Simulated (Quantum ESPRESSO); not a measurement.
# Core-hole calculation of the Cu K edge in Cu2S (Fm-3m), part 3 of 3

What does one-electron theory with a core hole give for the Cu K edge of Cu2S (Fm-3m)?

Quantum ESPRESSO 7.5; X-ray absorption near-edge structure, plane-wave PAW LDA, one-electron final states by a Lanczos continued fraction.

So far. Step 7 (Spectrum with XCH, Cu atom 1): Main maxima below 30 eV (height): 3.2 eV (1.10), 7.0 eV (0.99), 12.6 eV (1.30), 20.7 eV (1.08) and 25.0 eV (1.14).  Step 7 (Spectrum with XCH, Cu atom 1): The total-energy difference is 8996.28 eV. One term is added: -29.79 eV, since the hole is spin-paired here and a spin-polarised one costs that much less in the free atom (computed apart). The photon energy is then 8966.49 eV. The tabulated edge of the element is 8979 eV.

### Step 8. Quadrupole spectrum with XCH, Cu atom 1

Pre-edge features of transition metals can come from s→d transitions, which the dipole operator misses, so the quadrupole term is computed on the same field.

Changed against the first core-hole run: operator from dipole to quadrupole.

File xspectra.in:

```
&input_xspectra
   calculation='xanes_quadrupole', edge='K'
   prefix='x', outdir='tmp', xiabs=1, xe0=11.336
   xonly_plot=.false., x_save_file='xanes.sav'
   xniter=3000, xcheck_conv=20, xerror=0.005
   xcoordcrys=.false., xepsilon(1)=1, xepsilon(2)=0, xepsilon(3)=0
   xkvec(1)=0, xkvec(2)=1, xkvec(3)=0
/
&plot
   xnepoint=226, xemin=-8, xemax=22, terminator=.true., cut_occ_states=.true.
   xgamma=0.4
/
&pseudos
   filecore='../Cu.wfc'
/
&cut_occ
   cut_desmooth=0.1, cut_stepl=0.05, cut_stepu=0.05, cut_ierror=1e-5
/
4 4 4 0 0 0
```

The run is started by

```sh
OMP_NUM_THREADS=1 mpirun --oversubscribe --bind-to none -np 4 xspectra.x -nk 4 -in xspectra.in > xspectra.out
```

Log:

```text
     [... banner and references ...]
Reading input_file

     calculation: xanes_qyadrupole

     xepsilon  [cartesian coordinates]:   1.000000   0.000000   0.000000

     xonly_plot: FALSE
        => complete calculation: Lanczos + spectrum plot

     filecore (core-wavefunction file): ../Cu.wfc

     main plot parameters:
        cut_occ_states: TRUE
        gamma_mode:  constant
        -> using xgamma [eV]:  0.40
        xemin [eV]:  -8.00
        xemax [eV]:  22.00
        xnepoint:  226
        xe0 [eV]:  11.336000 (energy zero read in input file)

[...]
Results of STEP 1 successfully written in x_save_file
     x_save_file name:
     ->  xanes.sav
     x_save_file version:  2

     ... End STEP 1 ...

     ... Begin STEP 2 ...

     The spectrum is calculated using the following parameters:
        xe0 [eV]:   11.3360
        the occupied states are elimintate from the spectrum
        xemin [eV]:  -8.00
        xemax [eV]:  22.00
        xnepoint:  226
        constant broadening parameter [eV]:    0.400
        Core level energy [eV]:  -8979.
         (from electron binding energy of neutral atoms in X-ray data booklet)

     Cross-section successfully written in xanes.dat

     ... End STEP 2 ...

                                END JOB XSpectra
```

It took 88 s on 4 MPI ranks of Arm Neoverse V1, shared host; peak memory 0.17 GiB.

Dipole and quadrupole parts on one scale (eps x, k y):

```
E (eV)  dipole  quadrupole × 20
  -3.0    0.08             0.00
  -2.0    0.10             0.00
  -1.0    0.15             0.00
   0.0    0.28             0.00
   1.0    0.51             0.01
   2.0    0.68             0.01
   3.0    1.07             0.03
   4.0    0.94             0.02
   5.0    0.83             0.02
   6.0    0.89             0.02
   7.0    0.99             0.01
   8.0    0.97             0.01
   9.0    1.08             0.02
  10.0    1.20             0.02
  11.0    1.26             0.02
  12.0    1.29             0.02
  13.0    1.30             0.02
  14.0    1.26             0.02
  15.0    1.20             0.02
  16.0    1.06             0.02
  17.0    0.96             0.03
  18.0    0.92             0.02
  19.0    0.95             0.03
  20.0    1.05             0.02
  21.0    1.07             0.02
  22.0    1.04             0.02
```

### Step 9. Spectrum with XCH, other settings, Cu atom 1

This attempt departs from the first core-hole run: cut_occ_states from yes to no.

File xspectra.in:

```
&input_xspectra
   calculation='xanes_dipole', edge='K'
   prefix='x', outdir='tmp', xiabs=1, xe0=11.336
   xonly_plot=.false., x_save_file='xanes.sav'
   xniter=3000, xcheck_conv=20, xerror=0.005
   xcoordcrys=.false., xepsilon(1)=1, xepsilon(2)=0, xepsilon(3)=0
/
&plot
   xnepoint=413, xemin=-10, xemax=45, terminator=.true., cut_occ_states=.false.
   xgamma=0.4
/
&pseudos
   filecore='../Cu.wfc'
/
&cut_occ
   cut_desmooth=0.1, cut_stepl=0.05, cut_stepu=0.05, cut_ierror=1e-5
/
3 3 3 0 0 0
```

Log:

```text
     [... banner and references ...]
Reading input_file

     calculation: xanes_dipole

     xepsilon  [cartesian coordinates]:   1.000000   0.000000   0.000000

     xonly_plot: FALSE
        => complete calculation: Lanczos + spectrum plot

     filecore (core-wavefunction file): ../Cu.wfc

     main plot parameters:
        cut_occ_states: FALSE
        gamma_mode:  constant
        -> using xgamma [eV]:  0.40
        xemin [eV]: -10.00
        xemax [eV]:  45.00
        xnepoint:  413
        xe0 [eV]:  11.336000 (energy zero read in input file)

[...]
x_save_file name:
     ->  xanes.sav
     x_save_file version:  2

     ... End STEP 1 ...

     ... Begin STEP 2 ...

     The spectrum is calculated using the following parameters:
        xe0 [eV]:   11.3360
        the occupied states are NOT eliminated from the spectrum
        xemin [eV]: -10.00
        xemax [eV]:  45.00
        xnepoint:  413
        constant broadening parameter [eV]:    0.400
        Core level energy [eV]:  -8979.
         (from electron binding energy of neutral atoms in X-ray data booklet)

     Cross-section successfully written in xanes.dat

     ... End STEP 2 ...

                                END JOB XSpectra
```

Wall time 45 s (4 MPI ranks); peak memory 0.17 GiB.

The run finished. A setting was moved off its sound value on purpose, so it serves as a test and not as the result.

The fault put into the input: transitions to filled states aren't cut.

This run also has another mesh (3×3×3 against 4×4×4), so the 6 % r.m.s. difference can't be laid on the changed setting alone. The highest intensity below 24 eV goes from 12.6 eV (1.30) to 12.8 eV (1.39).

```csv
E (eV),first run,this run
-2.0,0.10,0.25
-0.5,0.20,0.27
1.0,0.51,0.51
2.5,0.85,0.86
4.0,0.94,0.96
5.5,0.83,0.94
7.0,0.99,0.87
8.5,1.01,1.02
10.0,1.20,1.25
11.5,1.27,1.18
13.0,1.30,1.38
14.5,1.24,1.14
16.0,1.06,1.09
17.5,0.94,1.00
19.0,0.95,0.91
20.5,1.07,0.97
22.0,1.04,1.13
23.5,1.08,1.11
25.0,1.14,1.06
26.5,1.06,1.09
28.0,1.00,1.00
29.5,0.95,0.89
31.0,0.95,0.97
```

### Step 10. Reference energy of the supercell

The cell and mesh change for the next run, so it gets a reference energy of its own.

File scf.in:

```
&control
   calculation='scf', prefix='x', pseudo_dir='../pp', outdir='tmp', tprnfor=.true.
/
&system
   ibrav=0, nat=6, ntyp=2, nbnd=34
   ecutwfc=61, ecutrho=340
   occupations='smearing', smearing='mv', degauss=0.015
/
&electrons
   conv_thr=6.0e-08, electron_maxstep=120
   mixing_beta=0.5
/
ATOMIC_SPECIES
Cu 1.0 Cu.lda-dn-kjpaw.UPF
S 1.0 S.lda-nl-kjpaw.UPF
CELL_PARAMETERS angstrom
  0.00000000 -2.77647800 -2.77647800
  0.00000000 -2.77647800 2.77647800
  -5.55295600 0.00000000 0.00000000
ATOMIC_POSITIONS crystal
Cu   0.50000000 0.00000000 0.75000000
Cu   0.00000000 0.50000000 0.25000000
Cu   0.50000000 0.00000000 0.25000000
Cu   0.00000000 0.50000000 0.75000000
S    0.00000000 0.00000000 0.00000000
S    0.50000000 0.50000000 0.50000000
K_POINTS automatic
7 7 5 0 0 0
```

The run is started by

```sh
OMP_NUM_THREADS=1 mpirun --oversubscribe --bind-to none -np 4 pw.x -nk 4 -in scf.in > scf.out
```

Log:

```text
     [... banner and references ...]
[banner, memory and clock lines left out]
Found identity + (  0.5000 -0.5000  0.5000) symmetry
     This is a supercell, fractional translations are disabled
     using ibrav=0 with symmetry is DISCOURAGED, use correct ibrav instead

     G-vector sticks info

     bravais-lattice index     =            0
     lattice parameter (alat)  =       7.4201  a.u.
     unit-cell volume          =     577.7491 (a.u.)^3
[...]
atom    3 type  1   force =     0.00002594    0.00000000    0.00000000
     atom    4 type  1   force =    -0.00002594   -0.00000000    0.00000000
     atom    5 type  2   force =     0.00000000   -0.00000000    0.00000000
     atom    6 type  2   force =     0.00000000   -0.00000000    0.00000000

     Total force =     0.000052     Total SCF correction =     0.000093
     SCF correction compared to forces is large: reduce conv_thr to get better values

     XML data file, charge density, pseudopotentials, collected wavefunctions
[key lines of the parts left out:]
!    total energy              =    -959.58581696 Ry
the Fermi energy is    10.3631 ev
convergence has been achieved in   8 iterations
```

Elapsed: 28 s, on 4 MPI ranks; peak memory 0.16 GiB.

### Step 11. Supercell with XCH, Cu atom 1

A smaller cell brings the holes closer; here they are 3.9 Å apart.

Changed against the first core-hole run: supercell atoms from 12 to 6.

Changes to scf.in since step 10:

```diff
@@ -4,3 +4,3 @@
 &system
-   ibrav=0, nat=6, ntyp=2, nbnd=34
+   ibrav=0, nat=6, ntyp=3, nbnd=35
    ecutwfc=61, ecutrho=340
@@ -13,2 +13,3 @@
 ATOMIC_SPECIES
+Cu0 1.0 Cu.lda-dn-kjpaw-1sch.UPF
 Cu 1.0 Cu.lda-dn-kjpaw.UPF
@@ -20,3 +21,3 @@
 ATOMIC_POSITIONS crystal
-Cu   0.50000000 0.00000000 0.75000000
+Cu0  0.50000000 0.00000000 0.75000000
 Cu   0.00000000 0.50000000 0.25000000
```

Log:

```text
     [... banner and references ...]
[banner, memory and clock lines left out]
using ibrav=0 with symmetry is DISCOURAGED, use correct ibrav instead

     G-vector sticks info

     bravais-lattice index     =            0
     lattice parameter (alat)  =       7.4201  a.u.
     unit-cell volume          =     577.7491 (a.u.)^3
     number of atoms/cell      =            6
     number of atomic types    =            3
[...]
atom    2 type  2   force =    -0.00000000    0.00000000   -0.00000000
     atom    3 type  2   force =    -0.00000000    0.00000000   -0.00000000
     atom    4 type  2   force =     0.00000000   -0.00000000    0.00000000
     atom    5 type  3   force =    -0.01685183   -0.00000000    0.00000000
     atom    6 type  3   force =     0.01685183    0.00000000    0.00000000

     Total force =     0.023832     Total SCF correction =     0.000050

     XML data file, charge density, pseudopotentials, collected wavefunctions
[key lines of the parts left out:]
!    total energy              =    -967.63433519 Ry
the Fermi energy is    11.6589 ev
convergence has been achieved in  11 iterations
```

Elapsed: 36 s, on 4 MPI ranks; peak memory 0.16 GiB.

### Step 12. Spectrum with XCH, Cu atom 1

Changed against the first core-hole run: supercell atoms from 12 to 6.

File xspectra.in:

```
&input_xspectra
   calculation='xanes_dipole', edge='K'
   prefix='x', outdir='tmp', xiabs=1, xe0=11.6589
   xonly_plot=.false., x_save_file='xanes.sav'
   xniter=3000, xcheck_conv=20, xerror=0.005
   xcoordcrys=.false., xepsilon(1)=1, xepsilon(2)=0, xepsilon(3)=0
/
&plot
   xnepoint=413, xemin=-10, xemax=45, terminator=.true., cut_occ_states=.true.
   xgamma=0.4
/
&pseudos
   filecore='../Cu.wfc'
/
&cut_occ
   cut_desmooth=0.1, cut_stepl=0.05, cut_stepu=0.05, cut_ierror=1e-5
/
6 6 4 0 0 0
```

The run is started by

```sh
OMP_NUM_THREADS=1 mpirun --oversubscribe --bind-to none -np 4 xspectra.x -nk 4 -in xspectra.in > xspectra.out
```

Log:

```text
     [... banner and references ...]
Reading input_file

     calculation: xanes_dipole

     xepsilon  [cartesian coordinates]:   1.000000   0.000000   0.000000

     xonly_plot: FALSE
        => complete calculation: Lanczos + spectrum plot

     filecore (core-wavefunction file): ../Cu.wfc

     main plot parameters:
        cut_occ_states: TRUE
        gamma_mode:  constant
        -> using xgamma [eV]:  0.40
        xemin [eV]: -10.00
        xemax [eV]:  45.00
        xnepoint:  413
        xe0 [eV]:  11.658900 (energy zero read in input file)

[...]
Results of STEP 1 successfully written in x_save_file
     x_save_file name:
     ->  xanes.sav
     x_save_file version:  2

     ... End STEP 1 ...

     ... Begin STEP 2 ...

     The spectrum is calculated using the following parameters:
        xe0 [eV]:   11.6589
        the occupied states are elimintate from the spectrum
        xemin [eV]: -10.00
        xemax [eV]:  45.00
        xnepoint:  413
        constant broadening parameter [eV]:    0.400
        Core level energy [eV]:  -8979.
         (from electron binding energy of neutral atoms in X-ray data booklet)

     Cross-section successfully written in xanes.dat

     ... End STEP 2 ...

                                END JOB XSpectra
```

The job ended after 2.3 min (4 MPI ranks; peak memory 0.11 GiB).

These settings depart from the first run's and aren't meant as converged.

Against the first run the r.m.s. difference is 4 %. The highest intensity below 24 eV stays at 12.6 eV.

```
E (eV)  first run  this run
  -2.0       0.10      0.11
  -0.5       0.20      0.22
   1.0       0.51      0.52
   2.5       0.85      0.93
   4.0       0.94      0.88
   5.5       0.83      0.87
   7.0       0.99      0.95
   8.5       1.01      1.06
  10.0       1.20      1.20
  11.5       1.27      1.27
  13.0       1.30      1.33
  14.5       1.24      1.20
  16.0       1.06      1.02
  17.5       0.94      0.94
  19.0       0.95      0.97
  20.5       1.07      1.04
  22.0       1.04      1.06
  23.5       1.08      1.08
  25.0       1.14      1.13
  26.5       1.06      1.09
  28.0       1.00      0.98
  29.5       0.95      0.94
  31.0       0.95      0.96
```

### Step 13. What the core hole does

Both curves are counted from their own zero, so only the shift of weight within the empty states shows.

```
E (eV)  no hole   XCH
  -2.0     0.08  0.10
  -1.0     0.10  0.15
   0.0     0.15  0.28
   1.0     0.26  0.51
   2.0     0.43  0.68
   3.0     0.60  1.07
   4.0     0.87  0.94
   5.0     0.91  0.83
   6.0     0.80  0.89
   7.0     0.83  0.99
   8.0     0.93  0.97
   9.0     1.01  1.08
  10.0     1.07  1.20
  11.0     1.11  1.26
  12.0     1.35  1.29
  13.0     1.41  1.30
  14.0     1.35  1.26
  15.0     1.47  1.20
  16.0     1.49  1.06
  17.0     1.27  0.96
  18.0     1.12  0.92
  19.0     1.10  0.95
  20.0     1.18  1.05
  21.0     1.22  1.07
  22.0     1.18  1.04
  23.0     1.21  1.06
  24.0     1.26  1.10
  25.0     1.30  1.14
  26.0     1.32  1.09
  27.0     1.32  1.04
  28.0     1.29  1.00
  29.0     1.24  0.95
  30.0     1.18  0.95
  31.0     1.14  0.95
  32.0     1.16  0.91
```

With each curve scaled to its own mean, the area from −2 to 6 eV with the hole is 4.9 against 3.8, and the centre of weight from −1 to 20 eV moves by -1.0 eV: the hole pulls the absorber's empty states down.

### Step 14. Runs not followed above

These runs aren't followed: redraws of a spectrum that repeat one shown, runs with a planted fault or a state judged unsound, or a program's part that gave no sound spectrum.

| program | step | status | elapsed |
| --- | --- | --- | --- |
| Quantum ESPRESSO | no core hole, redrawn | converged | 3.8 s |
| Quantum ESPRESSO | spectrum with XCH, redrawn | converged | 1.2 s |

### Step 15. Outcome

- absorber and edge: Cu K, atom 1 of the ground-state input (counted from 1)
- surroundings: 4 S at 2.40 Å (tetrahedral, site symmetry -43m)
- highest intensity below 24 eV: 12.6 eV above the zero, height 1.30
- photon energy of the zero, with the added terms: 8966.5 eV (raw 8996.3 eV; LDA puts this hole about 18 eV below PBE, itself good to a few eV)

The Cu K edge of atom 1, with 4 S at 2.40 Å (tetrahedral, site symmetry -43m), has its highest intensity of the first 24 eV at 12.6 eV above the zero, near 8979 eV in photon energy (LDA puts this hole about 18 eV below PBE, itself good to a few eV), 1.3 times the mean level of the first 20 eV (Lorentzian half width 0.78 eV up to 4 eV, rising linearly to 1.75 eV at 25 eV (not a setting of the program: the run's 0.4 eV curve was folded afterwards with a further Lorentzian)). With each curve scaled to its own mean, the area from −2 to 6 eV with the hole is 4.9 against 3.8, and the centre of weight from −1 to 20 eV moves by -1.0 eV: the hole pulls the absorber's empty states down. The quadrupole part peaks at 3.2 eV with 0.2 % of the dipole spectrum's mean level. A cell with holes 3.9 Å apart changes the curve by 4 % r.m.s. (3 % after the best shift). The unit cell's mesh shows no gap over 0.35 eV. That is right for a metallic compound; for a small-gap or correlated insulator it would be the fault of the functional or of the assumed magnetic order, and the hole would be screened too well. The holes are only 5.6 Å apart, so the shape is probably not converged with cell size; no larger cell was run here. The structure is a computed Materials Project entry and may be a hypothetical form.

[Banner, clock and machine lines of the logs are left out without a mark of their own.]

[Logs are printed without paths, hosts, clocks, repeated set-up lines and the standing remarks that a program may print on its own settings, such as how far it seeks lower states.]

[Hosts, paths, dates, database ids (printed as entryN), source tags and the programs' standing remarks are cut or masked in the printed files.]

[Lists of maxima count a maximum above −3 eV only where it reaches 4 % of the highest in the window and stands out from its surroundings by 2 % of it (1.5 % where it reaches 55 %); shoulders and weaker maxima are passed over, and of the rest the first, up to two pre-edge ones and the few strongest are named.]
